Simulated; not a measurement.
# V_Ca in CaO (Fm-3m), charge 0, part 2 of 2

How does the lattice of CaO (Fm-3m) respond to V_Ca at charge 0, and which states lie at the filling edge? The model is a cell of 64 host atoms with 1 Ca taken out.

Plane-wave PAW DFT, r2SCAN; relaxation and single points of a defect supercell.

So far: The structure; Relaxation, r2SCAN.

## Step 2: Relaxation, r2SCAN (continued)

Level of this step: plane-wave PAW DFT, r2SCAN; relaxation of all atoms of a defect supercell; PAW set soft_1.

Relaxation path:

```csv
step,energy less that of the first step (eV),largest force component (eV/Å)
1,0.0000,1.4332
2,-1.1017,0.5710
3,-1.3902,0.0661
4,-1.3931,0.0177
```

The atoms that moved most (Å, from the sites as typed, ahead of the random displacement, the mean shift of all atoms taken out):

```csv
atom,dx,dy,dz,length
O61,0.004,0.159,0.004,0.159
O62,0.157,0.004,0.005,0.158
O46,-0.005,-0.157,-0.005,0.157
O31,-0.156,-0.005,-0.004,0.156
O53,-0.006,-0.005,-0.155,0.155
O60,0.005,0.005,0.155,0.155
Ca27,0.025,0.000,-0.025,0.035
Ca50,0.000,-0.024,0.024,0.034
```

The largest force component ends at 0.0177 eV/Å, within the tolerance of 0.02 eV/Å. The energy fell by 1.39 eV, counted from the randomly displaced start.

Neighbours of the ideal centre at the end:

```csv
atom,distance (Å)
O60,2.553
O62,2.553
O53,2.553
O46,2.553
O31,2.556
O61,2.557
Ca44,3.356
Ca51,3.356
Ca27,3.357
Ca50,3.358
Ca58,3.359
Ca42,3.359
Ca34,3.360
Ca59,3.361
Ca57,3.361
Ca28,3.362
```

## Step 3: Levels and charges at this geometry

The relaxed structure is kept and the sampling changed to a 2×2×2 shifted mesh. This run also reports how far each state near the gap is spread, and the spin density at the nuclei.

The sampling is now a 2×2×2 shifted mesh.

File q0_M2.point/input.yaml:

```yaml
crystal:
  checkpoint: "../q0_M2.relax.run"
  host: checkpoint
basis:
  ecutwfc: 500
  xc_grid: 2
hamiltonian:
  xc: r2scan
  pseudopotentials: { kind: paw, paw: { folder: soft_1 } }
kpoints:
  mp_grid: { grid: [2, 2, 2], shift: [0.5, 0.5, 0.5] }
magnetization:
  spin_polarized: true
  initial_magnetization: 2
  spin_locking: { lock_magnetization: hard }
scf:
  occupations: { method: fermi_dirac, width: 0.01 }
  max_iter: 100
output:
  forces: true
  eigenvalues: true
  charged_corrections:
    epsilon: 3.85
    static_epsilon: 16.67
    defect_position: [0.5, 0.5, 0.5]
  eigenstates: { localisation: true }
  populations: true
  efg: {}
  band_densities: [{ bands: [v1, v1] }, { bands: [c1, c1] }]
  write_density: true
  write_potential: true
  volumetric_format: npy
  elf: true
checkpoint:
  read: "../q0_M2.relax.run"
  write: "../q0_M2.point.run"
  compress: false
  write_wavefunctions: false
  write_every: 100000
```

Launch:

```
$ dft run input.yaml --threads 4 --pin off --max-ram 15073MiB --backend cpu --events-out ev --progress --plain --runs-dir out
```

Numbers of over 12 decimals in the logs are rounded to 6 here.

What it wrote:

```text
[...]
crystal.checkpoint: the structure is that of <dir>, a `relax` run, at its step 4: its result, under r2scan at a charge of 0 e; 63 atoms read, 0 with a starting moment; crystal.structure_sha256 for this input is
[...]
Crystal: 63 atoms, lattice volume = 882.186 Å³
Basis set: ecut = 500 eV, 22335 PW (Γ), exchange–correlation on 144×144×144 points (8 copies of the dense FFT grid, shifted against one another)
Bands: 315, of which v1, the nominal top of the filled ones, is band 251 counted from 1 (250 counted from 0)
Symmetry: 1 space group operations
[...]
k-points: 4 of 8 (time reversal used)
[...]
Stability of the state it starts from, as read at its close in the collinear treatment: not read, because the mixer in use, unlike msr1, does not test its closes by its own steps (another_mixer); its run was given moments
Starting moments: Σ|m| = 2 μB on 63 of 63 sites; this step starts from the density that it was given
[...]
SCF iter  11: F=-74780.220133 eV  HF=-74780.220133 eV  |F-HF|=2.79e-8  |Δ(HF+E_count)|=   3.56e-8  Δρ=9.64e-7 (↑9.64e-7 ↓8.77e-7)  dr2=1.64e-8  dr2_τ=5.32e-10  dr2_m=4.03e-10  M=2.000 μB ∫|m|=2.360 μB  ethr=9.34e-12  ⟨swp⟩=7.0  Hψ=11560  notcnv=0
SCF 1 converged in 11 iterations: F = -74780.220133 eV  dr2 = 1.64e-8
[...]
this state was not tested for a lower state beside it, because the mixer in use, unlike msr1, does not test its closes by its own steps (another_mixer; see scf.mixing.algorithm and scf.lower_state_search)
SCF converged after 11 iterations
Magnetization: 2.0000 μB (252.0000 up, 250.0000 down)
Absolute magnetization: 2.3672 μB (∫|ρ↑−ρ↓|, with the PAW one-centre terms)
[...]
Per-site moments (μB) at R_I (Å): [(-4.1238223687480316e-5, 0.987708), (-0.000379272, 0.987929), (-0.000383009, 0.987531), [... 60 left out ...]
Free energy (F): -74780.220133 eV
[...]
Internal energy: -74780.220132 eV  (E = F + TS)
E sigma→0 (E₀):  -74780.220132 eV
Entropy (-TS):   -0.000000 eV (-0.000 meV/atom)
Fermi energy:    7.004026 (↑ 9.382946, ↓ 7.002359) eV
[...]
--- Forces (eV/Å), atoms counted from 1 ---
  atom   1  Ca    -0.01655965     0.00675932    -0.01012728
  atom   2  Ca    -0.00069260     0.00481215    -0.00019352
  [... 24 atoms left out ...]
  atom  27  Ca    -0.00165715     0.00354794     0.01093706
  [... 3 atoms left out ...]
  atom  31  O     -0.00868010     0.02525674     0.01907398
  [... 12 atoms left out ...]
  atom  44  Ca    -0.00337214    -0.00151937     0.00397124
  [... 1 atom left out ...]
  atom  46  O      0.02856794    -0.00308726     0.03016125
  [... 3 atoms left out ...]
  atom  50  Ca    -0.00108140     0.00202526    -0.00456794
  atom  51  Ca     0.00412556     0.00385408     0.00500191
  [... 1 atom left out ...]
  atom  53  O      0.03288126     0.02668724    -0.01185580
  [... 6 atoms left out ...]
  atom  60  O     -0.02363453    -0.02562556     0.01496384
  atom  61  O     -0.02177066    -0.00633120    -0.01879877
  atom  62  O      0.00141173    -0.02072529    -0.02762005
  [... 1 atom left out ...]
  max |Σ_I F_I| component: 7.39e-2 eV/Å
--- PAW observables at the nuclei: V_zz in 10²¹ V/m², potentials from the cell's mean, atoms counted from 1 ---
  [... 52 lines on atoms farther from the defect left out ...]
  atom  27  Ca V_zz =    +0.764322   η = 0.0527   by run symmetry: allowed
            electrostatic potential = -2216.284795 V   contact ρ = 41613.898298 e/Å³   contact ρ_s (e/Å³): all electrons -0.072498, valence -0.075414
  [... 6 lines on atoms farther from the defect left out ...]
  atom  31  O  V_zz =    +7.076570   η = 0.0010   by run symmetry: allowed
[...]
atom  44  Ca V_zz =    +0.772327   η = 0.0592   by run symmetry: allowed
[...]
atom  46  O  V_zz =    +7.138039   η = 0.0010   by run symmetry: allowed
[...]
atom  50  Ca V_zz =    +0.768805   η = 0.0627   by run symmetry: allowed
[...]
atom  51  Ca V_zz =    +0.767351   η = 0.0556   by run symmetry: allowed
[...]
atom  53  O  V_zz =    +7.071683   η = 0.0013   by run symmetry: allowed
[...]
atom  60  O  V_zz =    +7.036195   η = 0.0026   by run symmetry: allowed
[...]
atom  61  O  V_zz =    +7.032154   η = 0.0030   by run symmetry: allowed
[...]
atom  62  O  V_zz =    +7.048228   η = 0.0015   by run symmetry: allowed
[...]
--- Band table (eV; the first three rows and the last of 8) ---
[...]
[... further k-points left out ...]
--- Löwdin populations: 63 sites ---
  site symbol       q [e]    m [muB]
     0     Ca      8.3371    -0.0001
     1     Ca      8.3368    -0.0004
  [... 24 atoms left out ...]
    26     Ca      8.3270    -0.0037
  [... 3 atoms left out ...]
    30      O      7.2071     0.3080
  [... 12 atoms left out ...]
    43     Ca      8.3269    -0.0037
  [... 1 atom left out ...]
    45      O      7.2058     0.3102
  [... 3 atoms left out ...]
    49     Ca      8.3269    -0.0037
    50     Ca      8.3269    -0.0037
  [... 1 atom left out ...]
    52      O      7.2073     0.3075
  [... 6 atoms left out ...]
    59      O      7.2082     0.3060
    60      O      7.2080     0.3065
    61      O      7.2079     0.3066
  [... 1 atom left out ...]
  spilling = 0.018028 (of n_electrons = 502.000000)
--- Band densities, each state counted as filled ---
  window                                       electrons  max residual (eV)  cut levels
  bands: [v1, v1]                    1.000000 + 1.000000             1.5e-4           5
  bands: [c1, c1]                    1.000000 + 1.000000             1.4e-4           5
```

Elapsed: 6.8 min, on 4 threads of Arm Neoverse V2, shared host; peak memory 6.9 GiB.

Reading the cycles: dr2 is the Hartree energy of the density residual (eV), the measure of convergence; HF is the Harris–Foulkes estimate of the energy, which meets the free energy F at convergence.

Under r2SCAN at a 2×2×2 shifted mesh the largest force component on this structure is 0.03 eV/Å.

States next to the filling edge at the first k-point, on the run's own zero (eigenstates.tsv). The participation number counts the atoms that a state is spread over, of 63; bands count from 0.

```csv
spin,band,energy (eV),occupation,participation,largest share on,share
down,244,6.702,1.00,30.9,O54,0.06
down,245,6.702,1.00,30.8,O45,0.06
down,246,6.723,1.00,12.3,O53,0.11
down,247,6.737,1.00,26.9,O21,0.05
down,248,6.860,1.00,30.1,O13,0.06
down,249,6.861,1.00,30.0,O39,0.06
down,250,7.144,0.00,7.1,O31,0.19
down,251,7.146,0.00,7.1,O46,0.24
down,252,11.919,0.00,52.9,Ca1,0.03
down,253,11.922,0.00,52.5,Ca1,0.03
down,254,11.923,0.00,52.5,Ca1,0.03
up,246,6.609,1.00,18.8,O39,0.11
up,247,6.662,1.00,29.9,O8,0.06
up,248,6.662,1.00,29.9,O8,0.06
up,249,6.701,1.00,27.5,O21,0.05
up,250,6.851,1.00,28.3,O6,0.06
up,251,6.851,1.00,28.2,O39,0.06
up,252,11.915,0.00,53.0,Ca1,0.03
up,253,11.921,0.00,52.6,Ca1,0.03
up,254,11.921,0.00,52.5,Ca1,0.03
up,255,12.439,0.00,51.5,Ca44,0.03
up,256,12.462,0.00,50.4,Ca10,0.03
```

Under r2SCAN at the first k-point of a 2×2×2 shifted mesh, the highest filled state is spin down, spread over 30 of 63 atoms, and the lowest empty one, 0.28 eV above it, is spin down, spread over 7 of 63 atoms.

Löwdin populations of the atoms near the centre, and their excess over far atoms of the same element, which can also hold differences between inequivalent host sites (the log counts sites from 0):

```csv
atom,distance from the centre (Å),electrons,excess
O60,2.55,7.208,-0.152
O62,2.55,7.208,-0.152
O53,2.55,7.207,-0.153
O46,2.55,7.206,-0.154
O31,2.56,7.207,-0.153
O61,2.56,7.208,-0.152
Ca44,3.36,8.327,-0.010
Ca51,3.36,8.327,-0.010
```

The largest moments in the atoms' spheres: O46 0.28, O31 0.28, O53 0.28, O62 0.28, O61 0.28, O60 0.28 μB.

Isotropic hyperfine couplings from the contact spin densities (Fermi contact term with core polarisation, no dipolar part), the largest:

```csv
atom,isotope,distance from the centre (Å),contact spin density (e/Å³),A (MHz)
O46,17O,2.55,0.277,-12.4
O31,17O,2.56,0.275,-12.3
O53,17O,2.55,0.274,-12.3
O62,17O,2.55,0.273,-12.3
O60,17O,2.55,0.273,-12.3
O61,17O,2.56,0.273,-12.3
Ca41,43Ca,4.79,-0.0859,1.9
Ca25,43Ca,4.79,-0.0854,1.9
Ca49,43Ca,4.80,-0.0854,1.9
Ca34,43Ca,3.36,-0.0734,1.6
```

Spin density in the ac plane at fractional y = 0.500, through the centre, with atoms of Ca and O within 0.45 Å of it.

Values in e/Å³, 13 rows by 16 columns, each cell a mean:
```
0.00 0.00 0.00 0.01 0.02 0.00 0.00 0.00 0.01 0.00 0.00 0.01 0.02 0.00 0.00 0.00
0.00 0.00 0.00 0.00 0.00 0.00 0.00 0.02 0.04 0.00 0.00 0.00 0.00 0.00 0.00 0.00
0.02 0.00 0.00 0.00 0.00 0.00 0.00 0.15 0.32 0.01 0.00 0.00 0.00 0.00 0.00 0.01
0.03 0.01 0.00 0.00 0.00 0.00 0.00 0.15 0.30 0.01 0.00 0.00 0.00 0.00 0.00 0.02
0.00 0.00 0.00 0.00 0.00 0.00 0.00 0.01 0.02 0.00 0.00 0.00 0.00 0.00 0.00 0.00
0.00 0.00 0.02 0.05 0.06 0.02 0.00 0.00 0.00 0.00 0.01 0.06 0.05 0.04 0.00 0.00
0.01 0.00 0.08 0.37 0.37 0.05 0.00 0.00 0.00 0.00 0.02 0.26 0.38 0.19 0.00 0.01
0.00 0.00 0.01 0.01 0.02 0.01 0.00 0.00 0.00 0.00 0.00 0.02 0.01 0.01 0.00 0.00
0.00 0.00 0.00 0.00 0.00 0.00 0.00 0.04 0.05 0.01 0.00 0.00 0.00 0.00 0.00 0.00
0.03 0.01 0.00 0.00 0.00 0.00 0.00 0.17 0.33 0.01 0.00 0.00 0.00 0.00 0.00 0.03
0.01 0.00 0.00 0.00 0.00 0.00 0.00 0.15 0.27 0.01 0.00 0.00 0.00 0.00 0.00 0.01
0.00 0.00 0.00 0.00 0.00 0.00 0.00 0.01 0.01 0.00 0.00 0.00 0.00 0.00 0.00 0.00
0.00 0.00 0.00 0.02 0.03 0.00 0.00 0.00 0.01 0.00 0.00 0.02 0.03 0.00 0.00 0.00
```
Columns run along a (9.6 Å), rows up along c (9.6 Å). Atoms in or near the plane, at fractional coordinates: Ca at (0.00, 0.00), Ca at (0.25, 0.25), O at (0.00, 0.25), O at (0.25, 0.00), Ca at (0.00, 0.50), Ca at (0.25, 0.75), O at (0.00, 0.75), O at (0.23, 0.50), Ca at (0.50, 0.00), Ca at (0.75, 0.25), O at (0.50, 0.23), O at (0.75, 0.00), Ca at (0.75, 0.75), O at (0.50, 0.77) and more.

Valence density in the ac plane at fractional y = 0.500, through the centre, with atoms of Ca and O within 0.45 Å of it. It is the smooth field of the valence electrons, not physical close to the nuclei.

Ten even steps from '_' (0.0 e/Å³) to '@' (7.5 e/Å³), each cell a mean:
```
##==..____::****::____..==##**::____..==##==..____::**
::..________....________..::::________......________..
______________________________________________________
__________________________....________________________
--::______..====::______::**==..____..--==--______..--
@@==..____==##%%==..__..==@@%%::____::**%%**::____::##
##--______--**##==______::==--..____::++##++..____..++
..________..::::..____________________..::..________..
______________________________________________________
______________________________________________________
==::______::--::______________________..----..____..--
%%++..__..++@@**..____________________--%%%%--____--##
##==..__..==##==..____________________::****::____::**
::..______......________________________....________..
______________________________________________________
______________..________________________..____________
--..______::====::______......______..--++--..____..::
@@==..____==##%%==..____--##**::____::**%%**::____::##
##--______--****--____..==@@##::____..++**++..____..++
....________::::..______..--::..______..::..________..
______________________________________________________
__________________________..__________________________
==::______..----..______::====..______::--::______..--
%%++..____--%%%%--____..++%%##--____..**@@**..____--##
```
Columns run along a (9.6 Å), rows up along c (9.6 Å). Atoms in or near the plane, at fractional coordinates: Ca at (0.00, 0.00), Ca at (0.25, 0.25), O at (0.00, 0.25), O at (0.25, 0.00), Ca at (0.00, 0.50), Ca at (0.25, 0.75), O at (0.00, 0.75), O at (0.23, 0.50), Ca at (0.50, 0.00), Ca at (0.75, 0.25), O at (0.50, 0.23), O at (0.75, 0.00), Ca at (0.75, 0.75), O at (0.50, 0.77) and more.

ELF in the ac plane at fractional y = 0.500, through the centre, with atoms of Ca and O within 0.45 Å of it. It is the smooth field of the valence electrons, not physical close to the nuclei.

Ten even steps from '_' (0.00) to '@' (0.85), each cell a mean:
```
@@@@**..**@@####@@**..**@@@@@@@@--::@@@@##%%@@----@@@@
@@##--__++%%@@@@%%++__::##%%%%++..::##@@@@@@##::..++%%
....____..::::::::..____........____..::::::::______..
##**==..__::====::__..++######**--__..==++--..__::++**
@@@@##::::%%@@@@@@--::%%@@##%%@@++..**@@@@@@**..==@@@@
==%%%%::++@@@@@@@@**::%%@@==**@@++::@@@@@@@@%%::++@@##
##@@%%::==@@@@@@@@++..##@@%%@@@@==..@@@@@@@@%%..++@@%%
@@%%**....**@@@@%%::__==##%%%%**::__++%%@@%%==__--##@@
::::..______......____..--====::______......______::::
++--..__==**##**==::________________--++**##**::__::==
@@@@++..##@@@@@@%%++..____________--##@@@@@@@@==::##@@
@@@@##::####==##@@**::__________..==%%%%++++@@==--@@@@
@@@@**..##%%##%%@@**::__________..==%%@@%%%%@@==::%%@@
@@##::..**@@@@@@##==..____________::++%%@@@@%%--..++%%
....____..::::::..______..::::..______..::::::..____..
****==____::++++==____--++****==..__::++**==..__::++**
@@@@##::--@@@@@@@@==..**%%@@@@%%--..%%@@@@@@##..==@@@@
==%%%%::++@@@@@@@@**::%%@@**%%@@++::@@@@%%@@%%::++@@##
##@@%%::==@@@@@@@@++::%%@@++##@@++..%%@@@@@@%%..++@@%%
@@%%**....**%%%%**....##@@@@@@%%==__==%%@@##--__--%%@@
::::..______....______::--==----..____......____..::::
++--..__--********--____--====::__..==**##**++..__::==
@@@@++..**@@@@@@@@**..==@@@@@@%%::::%%@@@@@@%%--::%%@@
@@@@##..##@@++++@@##..##@@@@@@@@==--@@%%==##@@----@@@@
```
Columns run along a (9.6 Å), rows up along c (9.6 Å). Atoms in or near the plane, at fractional coordinates: Ca at (0.00, 0.00), Ca at (0.25, 0.25), O at (0.00, 0.25), O at (0.25, 0.00), Ca at (0.00, 0.50), Ca at (0.25, 0.75), O at (0.00, 0.75), O at (0.23, 0.50), Ca at (0.50, 0.00), Ca at (0.75, 0.25), O at (0.50, 0.23), O at (0.75, 0.00), Ca at (0.75, 0.75), O at (0.50, 0.77) and more.

From the caveats of place-levels on the r2SCAN run of this state at a 2×2×2 shifted mesh, each cut to its opening words:

- charge 0 (2 μB): flagged: stability check not made

## Step 4: What came out

```
charge                                                                 : 0
total moment                                                           : 2.00 μB, locked in the input
energy gained in the first finished relaxation of this state as set up : 1.39 eV, from the randomly displaced start
largest displacement from the ideal sites                              : 0.16 Å
atoms nearest to the centre                                            : O 2.55, O 2.55, O 2.55, O 2.55, O 2.56, O 2.56 Å
highest filled state at the first k-point                              : spin down, spread over 30 of 63 atoms
lowest empty state at the first k-point                                : 0.28 eV above it, spin down, spread over 7 of 63 atoms
largest moment in an atom's sphere                                     : 0.28 μB on O46; 5 others come within a tenth of that
largest contact hyperfine coupling                                     : -12.4 MHz (17O, O46)
```

What this shows: At charge 0 the cell relaxes by 1.39 eV from its start (a figure that depends in part on that start) in its first finished relaxation; after the last one (r2SCAN) atoms stand up to 0.16 Å from the ideal sites; at the first k-point the highest filled state is spread over 30 of 63 atoms and the lowest empty one lies 0.28 eV above it. place-levels (r2SCAN) holds charge 0 at 2 μB (lowest) and 0 μB (0.30 eV over the lowest), and puts (+1/0) at 0.00 eV (with band filling) and (0/−1) at 0.16 eV above the valence top, with a gap of 4.20 eV. The energy fell by 1.393 eV from the randomly displaced start; against the sites as typed, O61 ends farthest off, by 0.16 Å, once the mean shift is taken out. Keep in mind: r2SCAN makes the gap too small and tends to spread out bound carriers.

[Logs are printed without paths, hosts, clocks, repeated set-up lines and the standing remarks that a program may print on its own settings, such as how far it seeks lower states.]

[Hosts, paths, dates, database ids (printed as entryN), source tags and the programs' standing remarks are cut or masked in the printed files.]

[A defect's name tells the site on which it was built; relaxed atoms can leave that site.]

[For some hosts the program warned that the k-mesh of the response run may be too coarse for force constants and the static dielectric constant; such warnings are not shown here.]
